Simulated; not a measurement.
## Charge state −1 of V_Cl in AcClO (P4/nmm)

One charge state (−1) of a vacancy in AcClO (P4/nmm), run in a cell of 48 host atoms with 1 Cl taken out.

Calculated with an electronic-structure code; plane-wave PAW DFT, PBEsol and HSE06; relaxation and single points of a defect supercell at fixed charge in a uniform background.

Report form: the programs' logs are mostly left out.

### 1. The structure

The cell holds 47 atoms: 16 Ac, 15 Cl and 16 O. Its edges and angles: a = 8.418 Å, b = 8.418 Å, c = 14.076 Å, α = 90.0°, β = 90.0°, γ = 90.0°. It derives from AcClO (space group P4/nmm). Nearest the centre at fractional (0.250, 0.500, 0.316): Ac14 at 3.18 Å, Ac1 at 3.26 Å, Ac13 at 3.26 Å, Ac24 at 3.26 Å, Ac36 at 3.26 Å, O22 at 3.34 Å, O12 at 3.34 Å, O23 at 3.34 Å. The cell carries charge −1.

Coordinates:

```xyz
47
Lattice="8.4178 0.0000 0.0000 0.0000 8.4178 0.0000 0.0000 0.0000 14.0759" Properties=species:S:1:pos:R:3 pbc="T T T"
Ac    0.0000    2.1044    5.7742
Ac    2.1044    0.0000    1.2638
Cl    2.1044    0.0000    4.4442
Cl    0.0000    2.1044    2.5938
O     0.0000    0.0000    0.0000
O     2.1044    2.1044    0.0000
Ac    0.0000    2.1044   12.8121
Ac    2.1044    0.0000    8.3017
Cl    2.1044    0.0000   11.4822
Cl    0.0000    2.1044    9.6317
O     0.0000    0.0000    7.0380
O     2.1044    2.1044    7.0380
Ac    0.0000    6.3133    5.7742
Ac    2.1044    4.2089    1.2638
Cl    0.0000    6.3133    2.5938
O     0.0000    4.2089    0.0000
O     2.1044    6.3133    0.0000
Ac    0.0000    6.3133   12.8121
Ac    2.1044    4.2089    8.3017
Cl    2.1044    4.2089   11.4822
Cl    0.0000    6.3133    9.6317
O     0.0000    4.2089    7.0380
O     2.1044    6.3133    7.0380
Ac    4.2089    2.1044    5.7742
Ac    6.3133    0.0000    1.2638
Cl    6.3133    0.0000    4.4442
Cl    4.2089    2.1044    2.5938
O     4.2089    0.0000    0.0000
O     6.3133    2.1044    0.0000
Ac    4.2089    2.1044   12.8121
Ac    6.3133    0.0000    8.3017
Cl    6.3133    0.0000   11.4822
Cl    4.2089    2.1044    9.6317
O     4.2089    0.0000    7.0380
O     6.3133    2.1044    7.0380
Ac    4.2089    6.3133    5.7742
Ac    6.3133    4.2089    1.2638
Cl    6.3133    4.2089    4.4442
Cl    4.2089    6.3133    2.5938
O     4.2089    4.2089    0.0000
O     6.3133    6.3133    0.0000
Ac    4.2089    6.3133   12.8121
Ac    6.3133    4.2089    8.3017
Cl    6.3133    4.2089   11.4822
Cl    4.2089    6.3133    9.6317
O     4.2089    4.2089    7.0380
O     6.3133    6.3133    7.0380
```

Known beforehand: the electronic dielectric constant, (4.22, 4.22, 4.09), and the static one, (15.22, 15.22, 10.58), from a response run on this crystal (DFPT, PBEsol) at that run's own cell.

The cell's shortest repeat is 8.4 Å.

### 2. Relaxing the atoms, PBEsol

Random displacements of about 0.05 Å break the site symmetry at the start, so that the relaxation can reach a distorted minimum if there is one. Forces are taken at one point at (¼, ¼, ¼). The cell holds 1 electron more than the neutral one, with a uniform background that keeps it neutral on the whole.

Input file qm1.relax/input.yaml:

```yaml
crystal:
  lattice:
    - [4.20889852, 0.0, 0.0]
    - [0.0, 4.20889852, 0.0]
    - [0.0, 0.0, 7.03795424]
  atoms:
    - { symbol: Ac, position: [0.0, 0.5, 0.820434] }
    - { symbol: Ac, position: [0.5, 0.0, 0.179566] }
    - { symbol: Cl, position: [0.5, 0.0, 0.631462] }
    - { symbol: Cl, position: [0.0, 0.5, 0.368538] }
    - { symbol: O, position: [0.0, 0.0, 0.0] }
    - { symbol: O, position: [0.5, 0.5, 0.0] }
  supercell: [2, 2, 2]
  defects: [{ vacancy: 14 }]
total_charge: -1
basis:
  ecutwfc: 420
  xc_grid: 2
hamiltonian:
  xc: pbesol
  pseudopotentials:
    kind: paw
    paw: { Cl: "soft_1/Cl.paw", O: "soft_1/O.paw" }
    xc_functional: pbe
kpoints:
  mp_grid: { grid: [1, 1, 1], shift: [0.25, 0.25, 0.25] }
scf:
  occupations: { method: fixed }
  max_iter: 80
output:
  forces: true
  charged_corrections:
    epsilon: [4.22, 4.22, 4.09]
    static_epsilon: [15.22, 15.22, 10.58]
    defect_position: [0.25, 0.5, 0.315731]
relax:
  f_tol: 0.02
  max_steps: 60
  random_displacement: { amplitude: 0.05, seed: 9570 }
checkpoint:
  write: "../qm1.relax.run"
  compress: false
  write_wavefunctions: true
  write_every: 100000
```

Command:

```console
> dft run input.yaml --threads 4 --pin off --max-ram 17899MiB --backend cpu --events-out ev --progress --plain --runs-dir out
```

Wall time 2.5 min (4 threads of Arm Neoverse V1, shared host); peak memory 2.7 GiB.

Step by step:

```tsv
step	energy less that of the first step (eV)	largest force component (eV/Å)
1	0.0000	1.1982
2	0.2504	1.9705
3	-0.7494	0.2113
4	-0.7875	0.0609
5	-0.7858	0.0808
6	-0.7888	0.0317
7	-0.7895	0.0091
```

Relaxation steps 2, 5 were tried and not accepted.

The atoms that moved most (Å, from the sites as typed, ahead of the random displacement, the mean shift of all atoms taken out):

```tsv
atom	dx	dy	dz	length
Ac14	0.000	0.000	0.105	0.105
Ac31	0.000	0.000	-0.075	0.075
Ac13	0.036	-0.036	-0.043	0.067
Ac24	-0.036	0.036	-0.043	0.067
Ac1	0.031	0.031	-0.041	0.060
Ac36	-0.030	-0.031	-0.040	0.059
Cl4	-0.030	-0.030	-0.030	0.052
Cl39	0.025	0.025	-0.033	0.049
```

The largest force component ends at 0.0091 eV/Å, within the tolerance of 0.02 eV/Å. The energy fell by 0.79 eV, counted from the randomly displaced start.

Neighbours of the ideal centre at the end:

```tsv
atom	distance (Å)
Ac14	3.076
Ac24	3.194
Ac13	3.197
Ac36	3.200
Ac1	3.208
O46	3.358
O23	3.360
O12	3.362
O22	3.364
```

### 3. Single point

This run also reports how far each state near the gap is spread.

Input file qm1.semi/input.yaml:

```yaml
crystal:
  checkpoint: "../qm1.relax.run"
  host: checkpoint
total_charge: -1
basis:
  ecutwfc: 420
  xc_grid: 2
hamiltonian:
  xc: pbesol
  pseudopotentials:
    kind: paw
    paw: { Cl: "soft_1/Cl.paw", O: "soft_1/O.paw" }
    xc_functional: pbe
kpoints:
  mp_grid: { grid: [1, 1, 1], shift: [0.25, 0.25, 0.25] }
scf:
  occupations: { method: fixed }
  max_iter: 80
output:
  forces: true
  charged_corrections:
    epsilon: [4.22, 4.22, 4.09]
    static_epsilon: [15.22, 15.22, 10.58]
    defect_position: [0.25, 0.5, 0.315731]
  eigenvalues: true
  eigenstates: { localisation: true }
  populations: true
checkpoint:
  read: "../qm1.relax.run"
  write: "../qm1.semi.run"
  compress: false
  write_wavefunctions: false
  write_every: 100000
```

Run time: 23 s. Hardware: 4 threads; peak memory 2.5 GiB; 84 s of CPU time.

States next to the filling edge at the first k-point, on the run's own zero (eigenstates.tsv). The participation number counts the atoms that a state is spread over, of 47; bands count from 0.

```tsv
spin	band	energy (eV)	occupation	participation	largest share on	share
both	263	9.010	2.00	20.4	O6	0.09
both	264	9.019	2.00	10.3	O35	0.15
both	265	9.029	2.00	19.0	O17	0.09
both	266	9.132	2.00	12.9	O34	0.11
both	267	9.186	2.00	10.3	O11	0.12
both	268	13.233	2.00	13.7	Ac14	0.13
both	269	13.934	0.00	36.9	Ac14	0.04
both	270	14.335	0.00	39.6	Ac1	0.04
both	271	14.604	0.00	21.8	Ac1	0.08
both	272	14.754	0.00	27.1	Ac14	0.09
both	273	14.805	0.00	37.0	Cl20	0.07
```

Under PBEsol at one point at (¼, ¼, ¼), the highest filled state is spread over 14 of 47 atoms, and the lowest empty one, 0.70 eV above it, is spread over 37 of 47 atoms.

Löwdin populations of the atoms near the centre, and their excess over far atoms of the same element, which can also hold differences between inequivalent host sites (the log counts sites from 0):

```tsv
atom	distance from the centre (Å)	electrons	excess
Ac14	3.08	20.541	0.041
Ac24	3.19	20.545	0.045
Ac13	3.20	20.545	0.045
Ac36	3.20	20.550	0.049
Ac1	3.21	20.550	0.049
O46	3.36	6.379	-0.020
O23	3.36	6.379	-0.020
O12	3.36	6.379	-0.020
```

### 4. Single point on the relaxed structure, HSE06

Exact exchange opens the gap and lessens the self-interaction that spreads bound carriers; this run is a single point, since a relaxation would cost many times more. This run also reports how far each state near the gap is spread.

qm1.hyb/input.yaml, as its differences from qm1.semi/input.yaml of step 3:

```diff
@@ -8,3 +8,3 @@
 hamiltonian:
-  xc: pbesol
+  xc: hse06
   pseudopotentials:
@@ -12,3 +12,2 @@
     paw: { Cl: "soft_1/Cl.paw", O: "soft_1/O.paw" }
-    xc_functional: pbe
 kpoints:
@@ -29,3 +28,3 @@
   read: "../qm1.relax.run"
-  write: "../qm1.semi.run"
+  write: "../qm1.hyb.run"
   compress: false
```

Elapsed: 18 min, on 4 threads; peak memory 7.5 GiB.

Under HSE06 at one point at (¼, ¼, ¼) the largest force component on this structure is 0.10 eV/Å, so it isn't at rest in these settings.

Under HSE06 at one point at (¼, ¼, ¼), the highest filled state is spread over 13 of 47 atoms, and the lowest empty one, 1.41 eV above it, is spread over 38 of 47 atoms.

### 5. Outcome

```json
{"charge": "−1", "total moment": "none, the run has no spin polarisation", "energy gained in the first finished relaxation of this state as set up": "0.79 eV, from the randomly displaced start", "largest displacement from the ideal sites (PBEsol)": "0.10 Å", "atoms nearest to the centre (PBEsol)": "Ac 3.08, Ac 3.19, Ac 3.20, Ac 3.20, Ac 3.21, O 3.36, O 3.36, O 3.36, O 3.36 Å", "highest filled state at the first k-point (PBEsol, one point at (¼, ¼, ¼))": "spread over 14 of 47 atoms", "lowest empty state at the first k-point (PBEsol, one point at (¼, ¼, ¼))": "0.70 eV above it, spread over 37 of 47 atoms", "highest filled state at the first k-point (HSE06, one point at (¼, ¼, ¼))": "spread over 13 of 47 atoms", "lowest empty state at the first k-point (HSE06, one point at (¼, ¼, ¼))": "1.41 eV above it, spread over 38 of 47 atoms"}
```

**Reading.** At charge −1 the cell relaxes by 0.79 eV from its start (a figure that depends in part on that start) in its first finished relaxation; after the last one (PBEsol) atoms stand up to 0.10 Å from the ideal sites; at the first k-point (PBEsol, one point at (¼, ¼, ¼)) the highest filled state is spread over 14 of 47 atoms and the lowest empty one lies 0.70 eV above it. The energy fell by 0.789 eV from the randomly displaced start; against the sites as typed, Ac14 ends farthest off, by 0.10 Å, once the mean shift is taken out. Under PBEsol at one point at (¼, ¼, ¼), the place-levels run that reads this state adds a band-filling term of -0.03 eV, which it does where it finds carriers beyond a band edge of the host. Limits (PBEsol results): one k-point off the zone centre stands for the whole zone; the images are only 8.4 Å apart; PBEsol makes the gap too small and tends to spread out bound carriers; spin–orbit coupling, which can matter with heavy atoms, is left out.

[Logs are printed without paths, hosts, clocks, repeated set-up lines and the standing remarks that a program may print on its own settings, such as how far it seeks lower states.]

[Hosts, paths, dates, database ids (printed as entryN), source tags and the programs' standing remarks are cut or masked in the printed files.]

[A defect's name tells the site on which it was built; relaxed atoms can leave that site.]

[For some hosts the program warned that the k-mesh of the response run may be too coarse for force constants and the static dielectric constant; such warnings are not shown here.]
